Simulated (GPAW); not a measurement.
## Li K-edge XANES of Li on a Na site in NaMoO2

Aim: near-edge spectra at the defect, next to it and farther off in Li on a Na site in NaMoO2.

Main program and level: GPAW 26.7.0; X-ray absorption from dipole matrix elements to empty bands, plane-wave PAW PBE.

Most raw output is cut from this account.

**1. Starting point**

The cell holds 16 atoms: 4 Mo, 1 Li, 3 Na and 8 O. Cell: a = 6.417 Å, b = 6.417 Å, c = 6.417 Å, α = 60.5°, β = 60.5°, γ = 60.5°. It derives from NaMoO2. Li on a Na site, neutral, in a 16-site supercell of NaMoO2.

Coordinates:

```cif
data_structure
_symmetry_space_group_name_H-M 'P 1'
_symmetry_Int_Tables_number 1
_cell_length_a 6.4174
_cell_length_b 6.4174
_cell_length_c 6.4174
_cell_angle_alpha 60.514
_cell_angle_beta 60.514
_cell_angle_gamma 60.514
_cell_volume 189.04
loop_
_atom_site_label
_atom_site_type_symbol
_atom_site_fract_x
_atom_site_fract_y
_atom_site_fract_z
_atom_site_occupancy
Mo1 Mo 0.00000 0.00000 0.00000 1
Mo2 Mo 0.50000 0.00000 0.50000 1
Mo3 Mo 0.00000 0.50000 0.50000 1
Mo4 Mo 0.50000 0.50000 0.00000 1
Li5 Li 0.50000 0.50000 0.50000 1
Na6 Na 0.00000 0.50000 0.00000 1
Na7 Na 0.50000 0.00000 0.00000 1
Na8 Na 0.00000 0.00000 0.50000 1
O9 O 0.26510 0.26510 0.26510 1
O10 O 0.76510 0.26510 0.76510 1
O11 O 0.26510 0.76510 0.76510 1
O12 O 0.76510 0.76510 0.26510 1
O13 O 0.73490 0.73490 0.73490 1
O14 O 0.23490 0.73490 0.23490 1
O15 O 0.73490 0.23490 0.23490 1
O16 O 0.23490 0.23490 0.73490 1
```

**2. Relaxation**

The cell was built by hand, so its atoms are relaxed first: near-edge features follow bond lengths closely.

The input, relax.py:

```python
import numpy as np
from ase import Atoms
from ase.parallel import parprint, paropen
from gpaw import GPAW, PW, FermiDirac, Mixer, MixerDif, setup_paths
from ase.optimize import BFGS

atoms = Atoms('Mo4LiNa3O8',
    cell=[[-3.2335508, 1.86689142, -5.21931681],
     [3.2335508, 1.86689142, -5.21931681],
     [0, -3.73378285, -5.21931681]],
    scaled_positions=[[0, 0, 0],
     [0.5, 0, 0.5],
     [0, 0.5, 0.5],
     [0.5, 0.5, 0],
     [0.5, 0.5, 0.5],
     [0, 0.5, 0],
     [0.5, 0, 0],
     [0, 0, 0.5],
     [0.265104, 0.265104, 0.265104],
     [0.765104, 0.265104, 0.765104],
     [0.265104, 0.765104, 0.765104],
     [0.765104, 0.765104, 0.265104],
     [0.734896, 0.734896, 0.734896],
     [0.234896, 0.734896, 0.234896],
     [0.734896, 0.234896, 0.234896],
     [0.234896, 0.234896, 0.734896]],
    pbc=True)
atoms.calc = GPAW(legacy_gpaw=True, mode=PW(450), xc='PBE', setups={},
    kpts={'size': (3, 3, 3), 'gamma': True}, occupations=FermiDirac(0.08),
    charge=0, mixer=Mixer(0.1, 5, 50), maxiter=150,
    convergence={'density': 0.0001}, txt='relax.txt')
steps = []
opt = BFGS(atoms, logfile='-')
opt.attach(lambda: steps.append([atoms.get_potential_energy(), float(np.linalg.norm(atoms.get_forces(), axis=1).max())]))
done = opt.run(fmax=0.06, steps=35)
out = dict(done=bool(done), steps=steps, frac=atoms.get_scaled_positions().tolist())
import json
with paropen('out.json', 'w') as f:
    json.dump(out, f)
```

Started as:

```
$ OMP_NUM_THREADS=1 mpirun -n 4 gpaw python relax.py
```

Run time: 2.5 min. Hardware: 4 MPI ranks of Arm Neoverse V1, shared host; peak memory 0.27 GiB; 9.9 min of CPU time.

In 6 steps the energy fell by 312 meV (energies extrapolated to zero smearing) and the largest force to 0.041 eV/Å. Atom 10 (O; the text counts from 1, the script from 0) is among those that moved most, by 0.09 Å.

**3. Ground state of the crystal**

A plain self-consistent run shows whether there is a gap, which decides the set-up of the core-hole run.

The input, scf.py:

```python
import numpy as np
from ase import Atoms
from ase.parallel import parprint, paropen
from gpaw import GPAW, PW, FermiDirac, Mixer, MixerDif, setup_paths
from gpaw.test import gen
setup_paths.insert(0, '.')
gen('Li', name='nch1s', xcname='PBE', corehole=(1, 0, 0), write_xml=True)
from gpaw.mpi import world
world.barrier()

atoms = Atoms('Mo4LiNa3O8',
    cell=[[-3.2335508, 1.86689142, -5.21931681],
     [3.2335508, 1.86689142, -5.21931681],
     [0, -3.73378285, -5.21931681]],
    scaled_positions=[[0, 0, 0],
     [0.5, 1, 0.5],
     [1, 0.5, 0.5],
     [0.5, 0.5, 0],
     [0.5, 0.5, 0.5],
     [0, 0.5, 0],
     [0.5, 0, 0],
     [0, 0, 0.5],
     [0.2619426, 0.2619426, 0.261972],
     [0.7557608, 0.2686686, 0.7557369],
     [0.2686686, 0.7557608, 0.7557369],
     [0.7557474, 0.7557474, 0.2686978],
     [0.7380574, 0.7380574, 0.738028],
     [0.2442392, 0.7313314, 0.2442631],
     [0.7313314, 0.2442392, 0.2442631],
     [0.2442526, 0.2442526, 0.7313022]],
    pbc=True)
atoms.calc = calc = GPAW(legacy_gpaw=True, mode=PW(450), xc='PBE', setups={4: 'nch1s'},
    kpts={'size': (5, 5, 5), 'gamma': True}, occupations=FermiDirac(0.05),
    charge=0, mixer=Mixer(0.1, 5, 50), maxiter=150,
    convergence={'density': 0.0001}, txt='scf.txt')
energy = atoms.get_potential_energy() + calc.get_reference_energy()
ef = calc.get_fermi_level()
out = dict(energy=energy, fermi=ef, forces=atoms.get_forces().tolist())
parprint(f'all-electron energy {energy:.4f} eV, Fermi level {ef:.4f} eV')
ev = np.array([[calc.get_eigenvalues(k, s) for k in range(len(calc.get_ibz_k_points()))] for s in range(calc.get_number_of_spins())])
out['homo'], out['lumo'], out['counts'] = ev[ev < ef].max(), ev[ev > ef].min(), sorted(set((ev < ef).sum((0, 2)).tolist()))
out['filled'] = (ev[:, 0] < ef).sum(1).tolist()
import json
with paropen('out.json', 'w') as f:
    json.dump(out, f)
```

Started as:

```
$ OMP_NUM_THREADS=1 mpirun -n 4 gpaw python scf.py
```

Wall time 2.2 min (4 MPI ranks); peak memory 0.38 GiB; 9 min of CPU time.

The mesh shows no gap, so the system is treated as a metal and the core electron is put at the Fermi level (neutral cell).

**4. Cell without a hole, the energy reference**

The photon energy needs a difference of total energies, so the cell and mesh of the coming hole run are first run without a hole.

scf.py: that of step 3 with these lines changed.

```diff
@@ -15,4 +15,4 @@
     scaled_positions=[[0, 0, 0],
-     [0.5, 1, 0.5],
-     [1, 0.5, 0.5],
+     [0.5, 0, 0.5],
+     [0, 0.5, 0.5],
      [0.5, 0.5, 0],
@@ -32,3 +32,3 @@
 atoms.calc = calc = GPAW(legacy_gpaw=True, mode=PW(450), xc='PBE', setups={4: 'nch1s'},
-    kpts={'size': (5, 5, 5), 'gamma': True}, occupations=FermiDirac(0.05),
+    kpts={'size': (4, 4, 4), 'gamma': True}, occupations=FermiDirac(0.1),
     charge=0, mixer=Mixer(0.1, 5, 50), maxiter=150,
```

It took 79 s on 4 MPI ranks; peak memory 0.34 GiB.

Reference energy: -470429.900 eV with the cores included.

**5. Spectrum with XCH, Li atom 5**

The holes are 6.4 Å apart. In GPAW the data set carries the hole's charge, so charge=0 means a charged cell and charge=-1 a neutral one. The excited electron is kept in the cell, where it fills the lowest empty states and screens the hole. After the field has converged, empty bands are computed with the density fixed and the dipole matrix elements are summed.

The absorber has 6 O at 2.33 Å (octahedral; the defect atom itself).

The input, xas.py:

```python
import numpy as np
from ase import Atoms
from ase.parallel import parprint, paropen
from gpaw import GPAW, PW, FermiDirac, Mixer, MixerDif, setup_paths
from gpaw.test import gen
setup_paths.insert(0, '.')
gen('Li', name='fch1s', xcname='PBE', corehole=(1, 0, 1), write_xml=True)
from gpaw.mpi import world
world.barrier()

atoms = Atoms('Mo4LiNa3O8',
    cell=[[-3.2335508, 1.86689142, -5.21931681],
     [3.2335508, 1.86689142, -5.21931681],
     [0, -3.73378285, -5.21931681]],
    scaled_positions=[[0, 0, 0],
     [0.5, 0, 0.5],
     [0, 0.5, 0.5],
     [0.5, 0.5, 0],
     [0.5, 0.5, 0.5],
     [0, 0.5, 0],
     [0.5, 0, 0],
     [0, 0, 0.5],
     [0.2619426, 0.2619426, 0.261972],
     [0.7557608, 0.2686686, 0.7557369],
     [0.2686686, 0.7557608, 0.7557369],
     [0.7557474, 0.7557474, 0.2686978],
     [0.7380574, 0.7380574, 0.738028],
     [0.2442392, 0.7313314, 0.2442631],
     [0.7313314, 0.2442392, 0.2442631],
     [0.2442526, 0.2442526, 0.7313022]],
    pbc=True)
atoms.calc = calc = GPAW(legacy_gpaw=True, mode=PW(450), xc='PBE', setups={4: 'fch1s'},
    kpts={'size': (4, 4, 4), 'gamma': True}, occupations=FermiDirac(0.1),
    charge=-1, mixer=Mixer(0.1, 5, 50), maxiter=150,
    convergence={'density': 0.0001}, txt='scf.txt')
energy = atoms.get_potential_energy() + calc.get_reference_energy()
ef = calc.get_fermi_level()
out = dict(energy=energy, fermi=ef, forces=atoms.get_forces().tolist())
parprint(f'all-electron energy {energy:.4f} eV, Fermi level {ef:.4f} eV')
ev = np.array([[calc.get_eigenvalues(k, s) for k in range(len(calc.get_ibz_k_points()))] for s in range(calc.get_number_of_spins())])
out['homo'], out['lumo'], out['counts'] = ev[ev < ef].max(), ev[ev > ef].min(), sorted(set((ev < ef).sum((0, 2)).tolist()))
out['filled'] = (ev[:, 0] < ef).sum(1).tolist()

from ase.units import Ha
from gpaw.xas import dipole_matrix_elements
nb = int(calc.get_number_of_electrons() / 2) + 110
top, nb = nb, nb + 8 + nb // 12
nscf = calc.fixed_density(kpts={'size': (5, 5, 5), 'gamma': True}, nbands=nb,
    convergence={'bands': top, 'eigenstates': 1e-5}, maxiter=60, txt='nscf.txt')
cell = atoms.cell.array
ops = [cell.T @ U.T @ np.linalg.inv(cell.T) for U in nscf.wfs.kd.symmetry.op_scc]
E = np.arange(-6, 28, 0.1)
fwhm = np.interp(E, [4, 25], [0.9, 3.5])
Y, X, zero, highest = 0, 0, 1e9, 1e9
for spin in range(nscf.get_number_of_spins()):
    wfs = nscf.wfs
    A = dipole_matrix_elements(wfs.setups[4])
    eps = np.zeros((wfs.kd.nibzkpts, nb))
    d = np.zeros((3, A.shape[1], wfs.kd.nibzkpts, nb), complex)
    for kpt in wfs.kpt_u:
        if kpt.s == spin and 4 in kpt.P_ani:
            eps[kpt.k] = kpt.eps_n * Ha
            d[:, :, kpt.k] = (kpt.weight * wfs.nspins / 2) ** 0.5 * np.inner(A, kpt.P_ani[4])
    world.sum(eps)
    world.sum(d)
    T = np.einsum('amkn,bmkn->abkn', d, d.conj()).real
    T = sum(np.einsum('ai,ijkn,bj->abkn', R, T, R) for R in ops) / len(ops)
    empty = eps > ef
    zero, highest = min(zero, eps[empty].min()), min(highest, eps[:, top - 1].min())
    lines = [(eps, T, empty)] if spin == 0 else lines + [(eps, T, empty)]
for eps, T, empty in lines:
    f = np.einsum('aakn->akn', T).reshape(3, -1)
    x = eps.ravel() - zero
    w = np.interp(x, E, fwhm) / 2.35482
    g = np.exp(-0.5 * ((E[:, None] - x) / w) ** 2) / (w * (2 * np.pi) ** 0.5)
    Y = Y + (f * empty.ravel()) @ g.T
    X = X + (f * ~empty.ravel()) @ g.T
out.update(E=E.round(2).tolist(), xas=Y.tolist(), xes=X.tolist(), zero=zero, valid=highest - zero, nk=len(eps), nb=nb)
for i in range(0, len(E), 10):
    parprint(f'{E[i]:7.2f}', *(f'{v:10.3e}' for v in Y[:, i]))
import json
with paropen('out.json', 'w') as f:
    json.dump(out, f)
```

Started as:

```
$ OMP_NUM_THREADS=1 mpirun -n 4 gpaw python xas.py
```

Run time: 5 min. Hardware: 4 MPI ranks; peak memory 0.57 GiB.

The Li K spectrum, Li atom 5, excited-electron core hole (neutral cell) (energy from the lowest empty level; intensity scaled to a mean of 1 over the first 20 eV):

```tsv
E (eV)	isotropic	ε ∥ x	ε ∥ z
-2.00	0.00	0.00	0.00
-1.25	0.00	0.00	0.00
-0.50	0.02	0.03	0.01
0.25	0.23	0.24	0.19
1.00	0.95	0.91	1.03
1.75	2.23	2.39	1.91
2.50	2.10	2.16	1.99
3.25	3.56	4.04	2.59
4.00	3.16	3.17	3.15
4.75	1.53	1.11	2.39
5.50	1.53	1.27	2.05
6.25	0.99	0.55	1.87
7.00	0.90	0.72	1.26
7.75	0.96	1.03	0.81
8.50	1.03	1.15	0.78
9.25	1.04	1.19	0.75
10.00	0.81	0.92	0.58
10.75	0.58	0.63	0.47
11.50	0.48	0.50	0.44
12.25	0.41	0.42	0.41
13.00	0.33	0.34	0.32
13.75	0.27	0.29	0.22
14.50	0.24	0.27	0.17
15.25	0.27	0.31	0.18
16.00	0.34	0.40	0.24
16.75	0.44	0.50	0.31
17.50	0.52	0.59	0.38
18.25	0.58	0.64	0.45
19.00	0.62	0.67	0.52
19.75	0.64	0.66	0.60
20.50	0.62	0.60	0.65
21.25	0.56	0.51	0.66
22.00	0.49	0.42	0.63
22.75	0.44	0.36	0.60
23.50	0.42	0.33	0.60
24.25	0.41	0.30	0.63
25.00	0.42	0.29	0.67
25.75	0.43	0.31	0.68
26.50	0.44	0.35	0.63
27.25	0.47	0.42	0.55
```

Main maxima below 24 eV (height): 1.8 eV (2.24), 3.5 eV (3.77), 5.4 eV (1.54), 9.0 eV (1.06) and 19.8 eV (0.64). A K edge sees empty p states on the absorber.

The total-energy difference is 60.42 eV. One term is added: -3.34 eV, since the hole is spin-paired here and a spin-polarised one costs that much less in the free atom (computed apart). The photon energy is then 57.08 eV. The tabulated edge of the element is 54.7 eV. The functional leaves an error of a few eV in such absolute values.

**6. Cell without a hole, the energy reference**

The absorbing element, whose data set is made anew, changes for the next run, so it gets a reference energy of its own.

scf.py: that of step 4 with these lines changed.

```diff
@@ -6,3 +6,3 @@
 setup_paths.insert(0, '.')
-gen('Li', name='nch1s', xcname='PBE', corehole=(1, 0, 0), write_xml=True)
+gen('O', name='nch1s', xcname='PBE', corehole=(1, 0, 0), write_xml=True)
 from gpaw.mpi import world
@@ -31,3 +31,3 @@
     pbc=True)
-atoms.calc = calc = GPAW(legacy_gpaw=True, mode=PW(450), xc='PBE', setups={4: 'nch1s'},
+atoms.calc = calc = GPAW(legacy_gpaw=True, mode=PW(450), xc='PBE', setups={14: 'nch1s'},
     kpts={'size': (4, 4, 4), 'gamma': True}, occupations=FermiDirac(0.1),
```

Started as:

```
$ OMP_NUM_THREADS=1 mpirun -n 4 gpaw python scf.py
```

It took 1.8 min on 4 MPI ranks; peak memory 0.37 GiB.

Reference energy: -470429.888 eV with the cores included.

**7. Spectrum with XCH, O atom 15**

The holes are 6.4 Å apart. The excited electron is kept in the cell, where it fills the lowest empty states and screens the hole. After the field has converged, empty bands are computed with the density fixed and the dipole matrix elements are summed.

The absorber has 2 Mo at 2.17 Å, 1 Mo at 2.23 Å, 1 Li at 2.33 Å and 2 Na at 2.39 Å (distorted octahedral; 2.3 Å from the defect atom).

xas.py: that of step 5 with these lines changed.

```diff
@@ -6,3 +6,3 @@
 setup_paths.insert(0, '.')
-gen('Li', name='fch1s', xcname='PBE', corehole=(1, 0, 1), write_xml=True)
+gen('O', name='fch1s', xcname='PBE', corehole=(1, 0, 1), write_xml=True)
 from gpaw.mpi import world
@@ -31,3 +31,3 @@
     pbc=True)
-atoms.calc = calc = GPAW(legacy_gpaw=True, mode=PW(450), xc='PBE', setups={4: 'fch1s'},
+atoms.calc = calc = GPAW(legacy_gpaw=True, mode=PW(450), xc='PBE', setups={14: 'fch1s'},
     kpts={'size': (4, 4, 4), 'gamma': True}, occupations=FermiDirac(0.1),
@@ -56,3 +56,3 @@
     wfs = nscf.wfs
-    A = dipole_matrix_elements(wfs.setups[4])
+    A = dipole_matrix_elements(wfs.setups[14])
     eps = np.zeros((wfs.kd.nibzkpts, nb))
@@ -60,5 +60,5 @@
     for kpt in wfs.kpt_u:
-        if kpt.s == spin and 4 in kpt.P_ani:
+        if kpt.s == spin and 14 in kpt.P_ani:
             eps[kpt.k] = kpt.eps_n * Ha
-            d[:, :, kpt.k] = (kpt.weight * wfs.nspins / 2) ** 0.5 * np.inner(A, kpt.P_ani[4])
+            d[:, :, kpt.k] = (kpt.weight * wfs.nspins / 2) ** 0.5 * np.inner(A, kpt.P_ani[14])
     world.sum(eps)
```

Started as:

```
$ OMP_NUM_THREADS=1 mpirun -n 4 gpaw python xas.py
```

The job ended after 7.7 min (4 MPI ranks; peak memory 0.74 GiB; 31 min of CPU time).

The O K spectrum, O atom 15, excited-electron core hole (neutral cell) (energy from the lowest empty level; intensity scaled to a mean of 1 over the first 20 eV):

```tsv
E (eV)	isotropic	ε ∥ x	ε ∥ y	ε ∥ z
-2.00	0.00	0.00	0.00	0.00
-1.25	0.00	0.00	0.00	0.00
-0.50	0.19	0.20	0.19	0.19
0.25	1.14	1.30	1.16	0.95
1.00	0.47	0.52	0.38	0.50
1.75	1.64	1.94	1.49	1.49
2.50	2.62	2.94	3.61	1.31
3.25	0.68	0.68	0.94	0.42
4.00	0.69	0.67	0.61	0.77
4.75	1.19	1.04	0.95	1.58
5.50	1.67	1.67	1.41	1.92
6.25	1.73	1.98	1.68	1.51
7.00	1.60	1.77	1.69	1.34
7.75	1.39	1.33	1.45	1.41
8.50	1.08	1.04	1.11	1.11
9.25	0.83	0.86	0.88	0.74
10.00	0.87	0.89	0.96	0.75
10.75	0.90	0.92	1.03	0.76
11.50	0.76	0.76	0.83	0.68
12.25	0.64	0.60	0.62	0.69
13.00	0.70	0.59	0.64	0.88
13.75	0.88	0.70	0.80	1.14
14.50	0.97	0.80	0.89	1.23
15.25	0.88	0.77	0.80	1.06
16.00	0.70	0.64	0.63	0.83
16.75	0.57	0.53	0.53	0.67
17.50	0.54	0.50	0.52	0.61
18.25	0.57	0.52	0.57	0.62
19.00	0.61	0.53	0.61	0.68
19.75	0.65	0.56	0.64	0.73
20.50	0.69	0.62	0.68	0.77
21.25	0.75	0.71	0.73	0.80
22.00	0.82	0.83	0.79	0.85
22.75	0.90	0.97	0.86	0.88
23.50	0.98	1.10	0.96	0.86
24.25	1.06	1.23	1.10	0.84
25.00	1.16	1.36	1.28	0.84
25.75	1.28	1.47	1.45	0.90
26.50	1.37	1.54	1.55	1.01
27.25	1.37	1.49	1.52	1.11
```

Main maxima below 24 eV (height): 0.3 eV (1.15), 2.3 eV (2.76), 5.9 eV (1.77), 10.5 eV (0.91) and 14.5 eV (0.97). A K edge sees empty p states; the first features are O p mixed into the empty d states of the Mo neighbours, and the broad ones above probably into the cations' higher empty bands.

The total-energy difference is 539.46 eV. One term is added: -8.91 eV, since the hole is spin-paired here and a spin-polarised one costs that much less in the free atom (computed apart). The photon energy is then 530.55 eV. The functional leaves an error of a few eV in such absolute values.

**8. Spectrum with XCH, O atom 13**

The absorber has 3 Mo at 2.18 Å and 3 Na at 2.39 Å (distorted octahedral; 3.7 Å from the defect atom).

xas.py: that of step 7 with these lines changed.

```diff
@@ -31,3 +31,3 @@
     pbc=True)
-atoms.calc = calc = GPAW(legacy_gpaw=True, mode=PW(450), xc='PBE', setups={14: 'fch1s'},
+atoms.calc = calc = GPAW(legacy_gpaw=True, mode=PW(450), xc='PBE', setups={12: 'fch1s'},
     kpts={'size': (4, 4, 4), 'gamma': True}, occupations=FermiDirac(0.1),
@@ -56,3 +56,3 @@
     wfs = nscf.wfs
-    A = dipole_matrix_elements(wfs.setups[14])
+    A = dipole_matrix_elements(wfs.setups[12])
     eps = np.zeros((wfs.kd.nibzkpts, nb))
@@ -60,5 +60,5 @@
     for kpt in wfs.kpt_u:
-        if kpt.s == spin and 14 in kpt.P_ani:
+        if kpt.s == spin and 12 in kpt.P_ani:
             eps[kpt.k] = kpt.eps_n * Ha
-            d[:, :, kpt.k] = (kpt.weight * wfs.nspins / 2) ** 0.5 * np.inner(A, kpt.P_ani[14])
+            d[:, :, kpt.k] = (kpt.weight * wfs.nspins / 2) ** 0.5 * np.inner(A, kpt.P_ani[12])
     world.sum(eps)
```

Wall time 5 min (4 MPI ranks); peak memory 0.58 GiB; 20 min of CPU time.

The O K spectrum, O atom 13, excited-electron core hole (neutral cell) (energy from the lowest empty level; intensity scaled to a mean of 1 over the first 20 eV):

```tsv
E (eV)	isotropic	ε ∥ x	ε ∥ z
-2.0	0.00	0.00	0.00
-1.5	0.00	0.00	0.00
-1.0	0.01	0.01	0.01
-0.5	0.22	0.22	0.20
0.0	0.94	1.00	0.83
0.5	0.87	0.95	0.71
1.0	0.31	0.29	0.37
1.5	0.81	0.66	1.10
2.0	2.24	2.45	1.83
2.5	2.99	3.81	1.35
3.0	1.35	1.77	0.51
3.5	0.52	0.59	0.39
4.0	0.62	0.61	0.62
4.5	0.84	0.75	1.02
5.0	1.09	0.91	1.43
5.5	1.26	1.10	1.58
6.0	1.27	1.22	1.37
6.5	1.26	1.33	1.14
7.0	1.39	1.53	1.11
7.5	1.54	1.68	1.28
8.0	1.59	1.68	1.41
8.5	1.48	1.61	1.23
9.0	1.23	1.40	0.89
9.5	1.06	1.20	0.78
10.0	1.04	1.09	0.94
10.5	1.05	1.01	1.15
11.0	0.98	0.85	1.24
11.5	0.83	0.66	1.18
12.0	0.69	0.51	1.05
12.5	0.61	0.46	0.91
13.0	0.59	0.49	0.80
13.5	0.63	0.58	0.75
14.0	0.71	0.68	0.77
14.5	0.77	0.74	0.83
15.0	0.79	0.74	0.89
15.5	0.77	0.69	0.93
16.0	0.72	0.61	0.93
16.5	0.67	0.55	0.91
17.0	0.65	0.53	0.90
17.5	0.67	0.56	0.90
18.0	0.72	0.62	0.91
18.5	0.77	0.69	0.92
19.0	0.81	0.75	0.91
19.5	0.83	0.80	0.88
20.0	0.84	0.85	0.82
20.5	0.84	0.87	0.76
21.0	0.83	0.89	0.73
21.5	0.83	0.88	0.71
22.0	0.81	0.87	0.71
22.5	0.80	0.85	0.70
23.0	0.79	0.84	0.69
23.5	0.80	0.86	0.68
24.0	0.84	0.92	0.68
24.5	0.91	1.01	0.69
25.0	1.00	1.13	0.72
25.5	1.10	1.27	0.78
26.0	1.21	1.39	0.85
26.5	1.30	1.48	0.93
27.0	1.34	1.51	1.01
27.5	1.33	1.47	1.07
```

Main maxima below 24 eV (height): 0.2 eV (1.09), 2.4 eV (3.06), 7.9 eV (1.60) and 15.0 eV (0.79). 

The total-energy difference is 539.48 eV. With the free-atom term of -8.91 eV for this edge, the photon energy is 530.57 eV.

**9. The sites side by side**

```tsv
atom	surroundings	onset shift (eV)	energy of the highest intensity below 16 eV
15	2 Mo at 2.17 Å, 1 Mo at 2.23 Å, 1 Li at 2.33 Å and 2 Na at 2.39 Å (distorted octahedral; 2.3 Å from the defect atom)	+0.00	2.3
13	3 Mo at 2.18 Å and 3 Na at 2.39 Å (distorted octahedral; 3.7 Å from the defect atom)	+0.02	2.4
```

On one energy scale, from the first site's zero:

```tsv
E (eV)	atom 15	atom 13
-2.0	0.00	0.00
-1.0	0.01	0.01
0.0	0.92	0.91
1.0	0.47	0.32
2.0	2.29	2.18
3.0	1.17	1.42
4.0	0.69	0.61
5.0	1.35	1.08
6.0	1.77	1.27
7.0	1.60	1.39
8.0	1.30	1.59
9.0	0.88	1.24
10.0	0.87	1.04
11.0	0.87	0.98
12.0	0.66	0.70
13.0	0.70	0.59
14.0	0.93	0.71
15.0	0.93	0.79
16.0	0.70	0.72
17.0	0.56	0.65
18.0	0.56	0.71
19.0	0.61	0.80
20.0	0.66	0.84
21.0	0.73	0.83
22.0	0.82	0.81
23.0	0.93	0.79
24.0	1.03	0.84
25.0	1.16	0.99
26.0	1.31	1.21
27.0	1.38	1.34
```

**10. Summary of results**

* absorber and edge: Li K, atom 5 of the ground-state input (counted from 1)
* surroundings: 6 O at 2.33 Å (octahedral; the defect atom itself)
* highest intensity below 16 eV: 3.5 eV above the zero, height 3.77
* photon energy of the zero, with the added terms: 57.1 eV (raw 60.4 eV; uncertain by a few eV)

**Reading.** The Li K edge of atom 5, with 6 O at 2.33 Å (octahedral; the defect atom itself), has its highest intensity of the first 16 eV at 3.5 eV above the zero, near 61 eV in photon energy (uncertain by a few eV), 3.8 times the mean level of the first 20 eV (Gaussian full width 0.9 eV up to 4 eV, rising linearly to 3.5 eV at 25 eV). The O K spectra of the 2 sites differ in shape by up to 19 % r.m.s. after the best shift, and their zeros spread over 0.02 eV. At the Li K edge of atom 5 polarisation matters most near 3.4 eV, where the curves differ by 1.6 on this scale. The cell shows no gap over 0.35 eV; the host's own band filling, the defect's levels or the functional may be the cause. In so small a cell the defects form an ordered array, and no site is far from one. The holes are only 6.4 Å apart, so the shape is probably not converged with cell size; no larger cell was run here. The mesh is coarse (0.24 Å⁻¹ between points), so small maxima may be mesh ripples.

[Logs are printed without paths, hosts, clocks, repeated set-up lines and the standing remarks that a program may print on its own settings, such as how far it seeks lower states.]

[Hosts, paths, dates, database ids (printed as entryN), source tags and the programs' standing remarks are cut or masked in the printed files.]

[Lists of maxima count a maximum above −3 eV only where it reaches 4 % of the highest in the window and stands out from its surroundings by 2 % of it (1.5 % where it reaches 55 %); shoulders and weaker maxima are passed over, and of the rest the first, up to two pre-edge ones and the few strongest are named.]
